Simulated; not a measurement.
## As_O in ThGeO4 (I4_1/amd), charge −1

How does the lattice of ThGeO4 (I4_1/amd) respond to As_O at charge −1, and which states lie at the filling edge? The model is a cell of 48 host atoms with 1 O taken out and 1 As put in.

Program: an electronic-structure code. Level of theory: plane-wave PAW DFT, PBEsol; relaxation and single points of a defect supercell at fixed charge in a uniform background. Results are calculated unless marked as measured.

## (1) The structure

The cell holds 48 atoms: 8 Th, 8 Ge, 31 O and 1 As. Cell: a = 9.748 Å, b = 9.748 Å, c = 10.235 Å, α = 58.3°, β = 58.3°, γ = 63.3°. It derives from ThGeO4 (space group I4_1/amd). Nearest the centre at fractional (0.319, 0.502, 0.498): As30 at 0.00 Å, Ge15 at 1.76 Å, Th5 at 2.34 Å, Th2 at 2.48 Å, O19 at 2.64 Å, O41 at 2.74 Å, O34 at 2.99 Å, O47 at 2.99 Å. The cell carries charge −1.

The host's dielectric constants go in as inputs: (3.93, 3.93, 4.27) for the electrons alone, (14.55, 14.55, 13.71) with the ions, from a response run on this crystal (DFPT, PBEsol) at that run's own cell.

The cell's shortest repeat is 9.7 Å.

## (2) Relaxing the atoms, PBEsol

Random displacements of about 0.05 Å break the site symmetry at the start, so that the relaxation can reach a distorted minimum if there is one. Forces are taken at the zone centre alone. The cell holds 1 electron more than the neutral one, with a uniform background that keeps it neutral on the whole.

Contents of qm1.relax/input.yaml:

```yaml
crystal:
  lattice:
    - [0.0, 7.23753662, 6.53044721]
    - [7.23753662, 0.0, 6.53044721]
    - [7.23753662, 7.23753662, 0.0]
  atoms:
    - { symbol: Th, position: [0.0, 0.0, 0.5] }
    - { symbol: Th, position: [0.25, 0.25, 0.75] }
    - { symbol: Th, position: [0.5, 0.5, 0.0] }
    - { symbol: Th, position: [0.75, 0.75, 0.25] }
    - { symbol: Th, position: [0.125, 0.625, 0.375] }
    - { symbol: Th, position: [0.375, 0.875, 0.625] }
    - { symbol: Th, position: [0.625, 0.125, 0.875] }
    - { symbol: Th, position: [0.875, 0.375, 0.125] }
    - { symbol: Ge, position: [0.125, 0.625, 0.875] }
    - { symbol: Ge, position: [0.375, 0.875, 0.125] }
    - { symbol: Ge, position: [0.625, 0.125, 0.375] }
    - { symbol: Ge, position: [0.875, 0.375, 0.625] }
    - { symbol: Ge, position: [0.0, 0.0, 0.0] }
    - { symbol: Ge, position: [0.25, 0.25, 0.25] }
    - { symbol: Ge, position: [0.5, 0.5, 0.5] }
    - { symbol: Ge, position: [0.75, 0.75, 0.75] }
    - { symbol: O, position: [0.00179468, 0.81917169, 0.18082831] }
    - { symbol: O, position: [0.25179468, 0.06917169, 0.43082831] }
    - { symbol: O, position: [0.50179468, 0.31917169, 0.68082831] }
    - { symbol: O, position: [0.75179468, 0.56917169, 0.93082831] }
    - { symbol: O, position: [0.12679468, 0.44417169, 0.87320532] }
    - { symbol: O, position: [0.37679468, 0.69417169, 0.12320532] }
    - { symbol: O, position: [0.62679468, 0.94417169, 0.37320532] }
    - { symbol: O, position: [0.87679468, 0.19417169, 0.62320532] }
    - { symbol: O, position: [0.19417169, 0.87679468, 0.30582831] }
    - { symbol: O, position: [0.44417169, 0.12679468, 0.55582831] }
    - { symbol: O, position: [0.69417169, 0.37679468, 0.80582831] }
    - { symbol: O, position: [0.94417169, 0.62679468, 0.05582831] }
    - { symbol: O, position: [0.06917169, 0.25179468, 0.24820532] }
    - { symbol: As, position: [0.31917169, 0.50179468, 0.49820532] }
    - { symbol: O, position: [0.56917169, 0.75179468, 0.74820532] }
    - { symbol: O, position: [0.81917169, 0.00179468, 0.99820532] }
    - { symbol: O, position: [0.24820532, 0.43082831, 0.25179468] }
    - { symbol: O, position: [0.49820532, 0.68082831, 0.50179468] }
    - { symbol: O, position: [0.74820532, 0.93082831, 0.75179468] }
    - { symbol: O, position: [0.99820532, 0.18082831, 0.00179468] }
    - { symbol: O, position: [0.12320532, 0.80582831, 0.69417169] }
    - { symbol: O, position: [0.37320532, 0.05582831, 0.94417169] }
    - { symbol: O, position: [0.62320532, 0.30582831, 0.19417169] }
    - { symbol: O, position: [0.87320532, 0.55582831, 0.44417169] }
    - { symbol: O, position: [0.05582831, 0.37320532, 0.62679468] }
    - { symbol: O, position: [0.30582831, 0.62320532, 0.87679468] }
    - { symbol: O, position: [0.55582831, 0.87320532, 0.12679468] }
    - { symbol: O, position: [0.80582831, 0.12320532, 0.37679468] }
    - { symbol: O, position: [0.18082831, 0.99820532, 0.81917169] }
    - { symbol: O, position: [0.43082831, 0.24820532, 0.06917169] }
    - { symbol: O, position: [0.68082831, 0.49820532, 0.31917169] }
    - { symbol: O, position: [0.93082831, 0.74820532, 0.56917169] }
  host:
    repeats: [1, 1, 1]
    atoms:
      - { symbol: Th, position: [0.0, 0.0, 0.5] }
      - { symbol: Th, position: [0.25, 0.25, 0.75] }
      # ... 46 more atoms of the perfect host
total_charge: -1
basis:
  ecutwfc: 420
  xc_grid: 2
hamiltonian:
  xc: pbesol
kpoints:
  mp_grid: { grid: [1, 1, 1] }
scf:
  occupations: { method: fixed }
  max_iter: 100
output:
  forces: true
  charged_corrections:
    epsilon: [3.93, 3.93, 4.27]
    static_epsilon: [14.55, 14.55, 13.71]
    defect_position: [0.319172, 0.501795, 0.498205]
relax:
  f_tol: 0.02
  max_steps: 80
  random_displacement: { amplitude: 0.05, seed: 6247 }
checkpoint:
  write: "../qm1.relax.run"
  compress: false
  write_wavefunctions: true
  write_every: 100000
```

Command:

```bash
dft run input.yaml --threads 4 --pin off --max-ram 7536MiB --backend cpu --events-out ev --progress --plain --runs-dir out
```

Numbers of over 12 decimals in the logs are rounded to 6 here.

What it wrote:

```text
[... repeated set-up lines and file paths are left out, and long positions are rounded to six places ...]
Engine: dft, aarch64-unknown-linux-gnu
Pseudopotentials: kind: paw
Pseudopotential: Th, paw, valence charge 12, recommended cutoff 420 eV (normal), Th.paw
Pseudopotential: Ge, paw, valence charge 14, recommended cutoff 420 eV (normal), Ge.paw
Pseudopotential: O, paw, valence charge 6, recommended cutoff 420 eV (normal), O.paw
Pseudopotential: As, paw, valence charge 15, recommended cutoff 420 eV (normal), As.paw
Functional definition: PBEsol
  exchange = pbesol_x
  correlation = pbesol_c
Crystal: 48 atoms, lattice volume = 684.155 Å³
Basis set: ecut = 420 eV, 13357 PW (Γ), exchange–correlation on 144×144×144 points (8 copies of the dense FFT grid, shifted against one another)
Bands: 253, of which v1, the nominal top of the filled ones, is band 205 counted from 1 (204 counted from 0)
Symmetry: 1 space group operations
k-points: 1
Non-local potential: Th, projectors of the file, l = 0: 3, l = 1: 2, l = 2: 2, l = 3: 3
Non-local potential: Ge, projectors of the file, l = 0: 2, l = 1: 2, l = 2: 3, l = 3: 1
Non-local potential: O, projectors of the file, l = 0: 2, l = 1: 2, l = 2: 1
Non-local potential: As, projectors of the file, l = 0: 2, l = 1: 2, l = 2: 3, l = 3: 1
PAW form: soft (Blöchl's): semilocal exchange-correlation on the pseudo side does not see the compensation charge
PAW frozen core: Th, regenerated for the run's functional, and the local potential with it (the file was generated under x = pbe(κ = 0.804, μ = 0.219515), c = pbe(β = 0.066725))
PAW frozen core: Ge, regenerated for the run's functional, and the local potential with it (the file was generated under x = pbe(κ = 0.804, μ = 0.219515), c = pbe(β = 0.066725))
PAW frozen core: O, regenerated for the run's functional, and the local potential with it (the file was generated under x = pbe(κ = 0.804, μ = 0.219515), c = pbe(β = 0.066725))
PAW frozen core: As, regenerated for the run's functional, and the local potential with it (the file was generated under x = pbe(κ = 0.804, μ = 0.219515), c = pbe(β = 0.066725))
PAW one-centre angular grid: Th, 590 points (default); XC on 64 Gauss nodes
PAW one-centre angular grid: Ge, 590 points (default); XC on 64 Gauss nodes
PAW one-centre angular grid: O, 110 points (default); XC on 64 Gauss nodes
PAW one-centre angular grid: As, 590 points (default); XC on 64 Gauss nodes
Initial density: superposition of atomic densities (neutral atoms scaled as one to the charged cell's electrons: chi_scale 0, normalization atom), corrected by the library's trained network
Initial wavefunctions: pseudopotential atomic-orbital guess
Functional: x = pbesol(κ = 0.804, μ = 0.123457), c = pbesol(β = 0.046)
SCF iter   1: F=—  HF=-160707.769503 eV  |F-HF|=—  |Δ(HF+E_count)|=         —  Δρ=1.99e-2  dr2=2.58e0  ethr=1.77e-3  ⟨swp⟩=5.0  Hψ=823  notcnv=0  defer=44
preconditioner: auto → Resta (q_TF=auto, 2.505 Å⁻¹)  ε∞=4.0  [insulator: Δε(μ)=2.289 eV  Ē_g=15.960 eV  n_scr=172 (ndim 8)  ℏωp=27.8 eV  f_vac=0.074  ε∞_Penn≈4.0]
SCF iter   2: F=—  HF=-160707.132433 eV  |F-HF|=—  |Δ(HF+E_count)|=   6.37e-1  Δρ=5.32e-3  dr2=1.97e-1  ethr=6.30e-4  ⟨swp⟩=3.0  Hψ=408  notcnv=0  defer=46
SCF iter   3: F=—  HF=-160707.090677 eV  |F-HF|=—  |Δ(HF+E_count)|=   4.18e-2  Δρ=2.44e-3  dr2=5.73e-2  ethr=4.81e-5  ⟨swp⟩=3.0  Hψ=309  notcnv=0  defer=46
SCF iter   4: F=—  HF=-160707.080127 eV  |F-HF|=—  |Δ(HF+E_count)|=   1.05e-2  Δρ=1.27e-3  dr2=1.44e-2  ethr=1.40e-5  ⟨swp⟩=3.0  Hψ=311  notcnv=0  defer=46
SCF iter   5: F=—  HF=-160707.076665 eV  |F-HF|=—  |Δ(HF+E_count)|=   3.46e-3  Δρ=3.18e-4  dr2=1.03e-3  ethr=3.52e-6  ⟨swp⟩=3.0  Hψ=469  notcnv=0  defer=46
SCF iter   6: F=—  HF=-160707.077600 eV  |F-HF|=—  |Δ(HF+E_count)|=   9.35e-4  Δρ=8.61e-5  dr2=6.72e-5  ethr=2.52e-7  ⟨swp⟩=2.0  Hψ=307  notcnv=0  defer=46
SCF iter   7: F=—  HF=-160707.077620 eV  |F-HF|=—  |Δ(HF+E_count)|=   1.99e-5  Δρ=4.08e-5  dr2=1.14e-5  ethr=2.44e-9  ⟨swp⟩=5.0  Hψ=940  notcnv=0
SCF iter   8: F=-160707.077624 eV  HF=-160707.077623 eV  |F-HF|=3.53e-7  |Δ(HF+E_count)|=   3.79e-6  Δρ=1.30e-5  dr2=1.20e-6  ethr=2.44e-9  ⟨swp⟩=4.0  Hψ=740  notcnv=0
SCF 1 converged in 8 iterations: F = -160707.077624 eV  dr2 = 1.20e-6
  greatest PAW one-centre occupation: 1.000 electrons in one spin orbital (limit 2), on the As atom at site 29 (counted from 0), in its partial waves of l = 2
relax step   1: F+E_penalty+E_count = -160707.07762366 eV  Δ(F+E_penalty+E_count) = +0.000e0 eV  max|allowed force component| = 1.641e1 eV/Å  Δτ_max = 0.0000 Å  (8 SCF iters, dr2 threshold 1.00e-5 eV, accepted)
[... the SCF cycles and remarks between the steps are left out from here to the last step ...]
relax step   2: F+E_penalty+E_count = -160712.27027549 eV  Δ(F+E_penalty+E_count) = -5.193e0 eV  max|allowed force component| = 3.739e0 eV/Å  Δτ_max = 0.1950 Å  (6 SCF iters, dr2 threshold 1.00e-4 eV, accepted)
relax step   3: F+E_penalty+E_count = -160714.22183696 eV  Δ(F+E_penalty+E_count) = -1.952e0 eV  max|allowed force component| = 9.945e-1 eV/Å  Δτ_max = 0.1997 Å  (6 SCF iters, dr2 threshold 1.00e-4 eV, accepted)
relax step   4: F+E_penalty+E_count = -160714.62299360 eV  Δ(F+E_penalty+E_count) = -4.012e-1 eV  max|allowed force component| = 8.236e-1 eV/Å  Δτ_max = 0.2000 Å  (6 SCF iters, dr2 threshold 6.18e-5 eV, accepted)
relax step   5: F+E_penalty+E_count = -160714.82118368 eV  Δ(F+E_penalty+E_count) = -1.982e-1 eV  max|allowed force component| = 6.605e-1 eV/Å  Δτ_max = 0.1951 Å  (6 SCF iters, dr2 threshold 4.80e-5 eV, accepted)
relax step   6: F+E_penalty+E_count = -160714.92876385 eV  Δ(F+E_penalty+E_count) = -1.076e-1 eV  max|allowed force component| = 3.391e-1 eV/Å  Δτ_max = 0.2000 Å  (5 SCF iters, dr2 threshold 1.00e-4 eV, accepted)
relax step   7: F+E_penalty+E_count = -160715.06290103 eV  Δ(F+E_penalty+E_count) = -1.341e-1 eV  max|allowed force component| = 4.004e-1 eV/Å  Δτ_max = 0.1992 Å  (6 SCF iters, dr2 threshold 3.03e-5 eV, accepted)
relax step   8: F+E_penalty+E_count = -160715.20276901 eV  Δ(F+E_penalty+E_count) = -1.399e-1 eV  max|allowed force component| = 4.036e-1 eV/Å  Δτ_max = 0.1963 Å  (6 SCF iters, dr2 threshold 4.22e-5 eV, accepted)
relax step   9: F+E_penalty+E_count = -160715.34141400 eV  Δ(F+E_penalty+E_count) = -1.386e-1 eV  max|allowed force component| = 2.875e-1 eV/Å  Δτ_max = 0.1952 Å  (6 SCF iters, dr2 threshold 1.00e-4 eV, accepted)
relax step  10: F+E_penalty+E_count = -160715.42365571 eV  Δ(F+E_penalty+E_count) = -8.224e-2 eV  max|allowed force component| = 4.330e-1 eV/Å  Δτ_max = 0.2000 Å  (7 SCF iters, dr2 threshold 4.19e-5 eV, accepted)
relax step  11: F+E_penalty+E_count = -160715.43045353 eV  Δ(F+E_penalty+E_count) = -6.798e-3 eV  max|allowed force component| = 4.097e-1 eV/Å  Δτ_max = 0.0935 Å  (6 SCF iters, dr2 threshold 9.51e-5 eV, accepted)
relax step  12: F+E_penalty+E_count = -160715.39667386 eV  Δ(F+E_penalty+E_count) = +3.378e-2 eV  max|allowed force component| = 6.035e-1 eV/Å  Δτ_max = 0.1577 Å  (7 SCF iters, dr2 threshold 1.00e-4 eV, rejected (line search))
relax step  13: F+E_penalty+E_count = -160715.46656975 eV  Δ(F+E_penalty+E_count) = -3.612e-2 eV  max|allowed force component| = 4.411e-1 eV/Å  Δτ_max = 0.0776 Å  (10 SCF iters, accepted)
relax step  14: F+E_penalty+E_count = -160715.48136007 eV  Δ(F+E_penalty+E_count) = -1.479e-2 eV  max|allowed force component| = 1.240e-1 eV/Å  Δτ_max = 0.0529 Å  (5 SCF iters, dr2 threshold 1.00e-4 eV, accepted)
relax step  15: F+E_penalty+E_count = -160715.48681891 eV  Δ(F+E_penalty+E_count) = -5.459e-3 eV  max|allowed force component| = 3.064e-2 eV/Å  Δτ_max = 0.0127 Å  (6 SCF iters, dr2 threshold 1.22e-6 eV, accepted)
SCF iter   1: F=—  HF=-160715.486355 eV  |F-HF|=—  |Δ(HF+E_count)|=         —  Δρ=3.62e-4  dr2=5.44e-4  ethr=1.51e-6  ⟨swp⟩=5.0  Hψ=514  notcnv=0  defer=46
SCF iter   2: F=—  HF=-160715.486264 eV  |F-HF|=—  |Δ(HF+E_count)|=   9.12e-5  Δρ=1.79e-4  dr2=1.08e-4  ethr=1.33e-7  ⟨swp⟩=2.0  Hψ=371  notcnv=0  defer=46
SCF iter   3: F=—  HF=-160715.486239 eV  |F-HF|=—  |Δ(HF+E_count)|=   2.49e-5  Δρ=7.31e-5  dr2=2.96e-5  ethr=2.63e-8  ⟨swp⟩=2.0  Hψ=376  notcnv=0  defer=43
SCF iter   4: F=—  HF=-160715.487220 eV  |F-HF|=—  |Δ(HF+E_count)|=   9.81e-4  Δρ=1.62e-5  dr2=1.94e-6  ethr=7.22e-9  ⟨swp⟩=2.0  Hψ=342  notcnv=0  defer=43
SCF iter   5: F=—  HF=-160715.487220 eV  |F-HF|=—  |Δ(HF+E_count)|=   5.98e-8  Δρ=6.81e-6  dr2=3.06e-7  ethr=4.74e-10  ⟨swp⟩=2.0  Hψ=344  notcnv=0  defer=43
SCF iter   6: F=-160715.487220 eV  HF=-160715.487220 eV  |F-HF|=5.12e-8  |Δ(HF+E_count)|=   7.57e-9  Δρ=3.95e-6  dr2=9.72e-8  ethr=2.44e-11  ⟨swp⟩=5.0  Hψ=805  notcnv=0
SCF 16 converged in 6 iterations: F = -160715.487220 eV  dr2 = 9.72e-8
relax step  16: F+E_penalty+E_count = -160715.48721976 eV  Δ(F+E_penalty+E_count) = -4.009e-4 eV  max|allowed force component| = 1.512e-2 eV/Å  Δτ_max = 0.0048 Å  (6 SCF iters, accepted)
NSCF: frozen V_eff on 1 k-points
the band table was solved once a step of the walk had ended and its energy, with any forces and stress, was formed, with the checks that follow a solve (1176 applications of the Hamiltonian). They found nothing against the state; [...]
SCF converged after 6 iterations
Free energy (F): -160715.487220 eV
Harris-Foulkes:  -160715.487220 eV  (|F-HF|=5.12e-8)
Internal energy: -160715.487220 eV  (E = F + TS)
E sigma→0 (E₀):  -160715.487220 eV
Fermi energy:    9.810992 eV
--- Per-component energies (eV) ---
  E_band       = -1623.480921
  E_kinetic    = 8274.117567
  E_local      = -37601.630338  (includes V_loc(G=0)·N_el)
  E_nonlocal   = 5518.191002
  E_hartree    = 15482.740924
  E_xc         = -6046.495060
  E_vxc        = -4945.505831  (∫ρ·V_xc dr)
  E_paw        = -117382.663890  (= ΣΔE_a)
  E_vpaw       = -3834.215776  (= ΣTr[D̂ρ^β])
  E_aug_tail   = 0.077483  (compensation charges beyond the density's cutoff)
  E_ewald      = -28970.327381
  E_core_change = 10.502472  (= ΣΔE_core)
  E_smearing   = -0.000000  (= −TS)
  E_closure    = 0.000000  (closes the sum)
  E_deformation_potential = -17.595559  (in the stress; not in F)
  Σ components = -160715.487220   (vs F -160715.487220, Δ=0.00e0)
--- Forces (eV/Å), atoms counted from 1 ---
  atom   1  Th    -0.00248359    -0.00221682    -0.00067364
  atom   2  Th    -0.00143408    -0.00395812     0.00138654
  [... 2 atoms left out ...]
  atom   5  Th     0.00002720    -0.01512014    -0.00132161
  [... 9 atoms left out ...]
  atom  15  Ge     0.00517114     0.00937252    -0.00241752
  [... 3 atoms left out ...]
  atom  19  O     -0.00423140    -0.00573079    -0.00104861
  [... 2 atoms left out ...]
  atom  22  O      0.00342412    -0.00940474     0.00035484
  [... 3 atoms left out ...]
  atom  26  O      0.00202225    -0.00220617     0.00239948
  [... 3 atoms left out ...]
  atom  30  As    -0.01270959     0.01198809     0.00580101
  [... 3 atoms left out ...]
  atom  34  O     -0.00687623    -0.00044747    -0.00066478
  [... 6 atoms left out ...]
  atom  41  O     -0.00309636     0.00950426    -0.00039648
  [... 5 atoms left out ...]
  atom  47  O      0.00111943     0.00818930    -0.00330410
  [... 1 atom left out ...]
  max |Σ_I F_I| component: 9.86e-5 eV/Å
--- Charged-cell corrections in eV (Makov–Payne, q = -1.000 e, ε = [14.550, 14.550, 13.710]) ---
  F (periodic)     = -160715.487220  (uncorrected; the corrections below are reported, never added to it)
  E_corr1          = +0.165438  (monopole, q²α_M/2ε̄L, of the cell on which ε is isotropic)
  F Makov-Payne    = -160715.321782  (F + E_corr1; no measured alignment; for a localised charge, not one spread in a band: unchecked)
  no potential alignment in this run, which stands beside a crystal: run the host's input off dft write-host-input, and read the two finished runs by dft place-levels (neither reads a slab, a wire or a sheet, whose cell leaves a vacuum)
--- Band table (eV) ---
  k-point 0: bands = ["-28.4720", "-28.4125", "-28.3960", "-28.3887", [... 245 left out ...] "14.1070", "14.1256", "14.1369", "14.1451"]
--- Relaxed structure (16 steps of the walk, 15 accepted, 0 SCFs on fresh bases) ---
  F+E_penalty+E_count = -160715.48721976 eV   max|allowed force component| = 1.512e-2 eV/Å
  atoms:
    - { symbol: Th, position: [-0.007288, 0.004788, 0.504892] }
    - { symbol: Th, position: [0.253568, 0.240828, 0.751463] }
    [... 2 atoms left out ...]
    - { symbol: Th, position: [0.102124, 0.640233, 0.372444] }
    [... 9 atoms left out ...]
    - { symbol: Ge, position: [0.534504, 0.484380, 0.492629] }
    [... 3 atoms left out ...]
    - { symbol: O, position: [0.495628, 0.326001, 0.695514] }
    [... 2 atoms left out ...]
    - { symbol: O, position: [0.342014, 0.734627, 0.088163] }
    [... 3 atoms left out ...]
    - { symbol: O, position: [0.461914, 0.077185, 0.592777] }
    [... 3 atoms left out ...]
    - { symbol: As, position: [0.417835, 0.437415, 0.384025] }
    [... 3 atoms left out ...]
    - { symbol: O, position: [0.504803, 0.676346, 0.497814] }
    [... 6 atoms left out ...]
    - { symbol: O, position: [0.049722, 0.379087, 0.632490] }
    [... 5 atoms left out ...]
    - { symbol: O, position: [0.741610, 0.479191, 0.336999] }
    [... 1 atom left out ...]
```

The job ended after 63 s (4 threads of Arm Neoverse V2, shared host; peak memory 0.97 GiB).

Step by step:

| step | energy less that of the first step (eV) | largest force component (eV/Å) |
| --- | --- | --- |
| 1 | 0.0000 | 16.4110 |
| 2 | -5.1927 | 3.7385 |
| 3 | -7.1442 | 0.9945 |
| 4 | -7.5454 | 0.8236 |
| 5 | -7.7436 | 0.6605 |
| 6 | -7.8511 | 0.3391 |
| 7 | -7.9853 | 0.4004 |
| 8 | -8.1251 | 0.4036 |
| 9 | -8.2638 | 0.2875 |
| 10 | -8.3460 | 0.4330 |
| 11 | -8.3528 | 0.4097 |
| 12 | -8.3190 | 0.6035 |
| 13 | -8.3889 | 0.4411 |
| 14 | -8.4037 | 0.1240 |
| 15 | -8.4092 | 0.0306 |
| 16 | -8.4096 | 0.0151 |

Relaxation step 12 was tried and not accepted.

The atoms that moved most (Å, from the sites as typed, ahead of the random displacement, the mean shift of all atoms taken out):

| atom | dx | dy | dz | length |
| --- | --- | --- | --- | --- |
| As30 | -1.283 | -0.109 | 0.228 | 1.308 |
| O47 | 0.000 | 0.572 | 0.277 | 0.635 |
| O22 | 0.048 | -0.503 | 0.041 | 0.507 |
| O39 | -0.496 | 0.032 | 0.047 | 0.499 |
| O26 | -0.083 | 0.399 | -0.204 | 0.455 |
| Ge15 | -0.157 | 0.199 | 0.128 | 0.284 |
| O33 | 0.070 | -0.242 | -0.080 | 0.265 |
| O40 | 0.239 | 0.016 | 0.014 | 0.240 |

The largest force component ends at 0.0151 eV/Å, within the tolerance of 0.02 eV/Å. The energy fell by 8.41 eV, counted from the randomly displaced start.

Neighbours of As30 at the end:

| atom | distance (Å) |
| --- | --- |
| Ge15 | 2.251 |
| Ge11 | 2.680 |
| Th5 | 2.841 |
| O39 | 2.883 |
| O33 | 2.885 |
| O26 | 2.969 |
| Th2 | 3.040 |
| O22 | 3.054 |

[end of part 1 of 2]

[Logs are printed without paths, hosts, clocks, repeated set-up lines and the standing remarks that a program may print on its own settings, such as how far it seeks lower states.]

[Hosts, paths, dates, database ids (printed as entryN), source tags and the programs' standing remarks are cut or masked in the printed files.]

[A defect's name tells the site on which it was built; relaxed atoms can leave that site.]

[For some hosts the program warned that the k-mesh of the response run may be too coarse for force constants and the static dielectric constant; such warnings are not shown here.]
